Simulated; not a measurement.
Entries from a set of simulations; values are calculated unless marked as measured.

```
SnSb (R-3m): converging λ and the resistivity
1.0
     2.15176    1.24232    3.51435
    -2.15176    1.24232    3.51435
     0.00000   -2.48464    3.51435
Sn Sb
1 1
Direct
  0.00000 0.00000 0.00000
  0.50000 0.50000 0.50000
# method: DFT PBEsol, scalar-relativistic, plane waves, PAW
# program: unnamed code
# settings of one run: cutoff 420 eV, 10×10×10 k-mesh, Methfessel-Paxton occupations, smearing width 0.2 eV, 12×12×12 scattering mesh, 2×2×2 q-mesh
# cost: 17 runs, 38 min in all on 4 threads of Arm Neoverse V1, shared host (the runs of this entry)
# notes: In doubt: the program doubts the meshes or the phonons of the coupling sums (in some of the runs), which bears on λ, Tc and transport values. The program’s warnings: eigensolver not converged and image ties in doubt. The resistivity is not converged: the component that moves most changes by 50 % between the two finest meshes at 300 K. The Sommerfeld coefficient follows from γ = (π²/3) k_B² N(E_F)(1 + λ) with both spins counted, 4.20 with the factor and 2.46 without (mJ/(mol K²), run with k mesh 10×10×10). In the run quoted no mode is imaginary at the wavevectors of the 2×2×2 mesh; another run of the session found or stopped at an imaginary mode. [rest of the remark cut]
# run: PBEsol, q 2×2×2, k 10×10×10, scattering 12×12×12 (k mesh 10×10×10)
# coupling constant λ: 0.703
# log mean phonon energy ħω_log: 10.2 meV
# states at the Fermi level: 0.523 states/eV/spin/cell
# Drude plasma energy: 8.59 eV
# Hall coefficient at 300 K: -11 × 10⁻¹¹ m³/C
# change between its two finest scattering meshes: λ 2 %, resistivity at 300 K 50 %
# time of that run: 5 min
```

[Logs are printed without paths, hosts, clocks, repeated set-up lines and the standing remarks that a program may print on its own settings, such as how far it seeks lower states.]

[Hosts, paths, dates, database ids (printed as entryN), source tags and the programs' standing remarks are cut or masked in the printed files.]
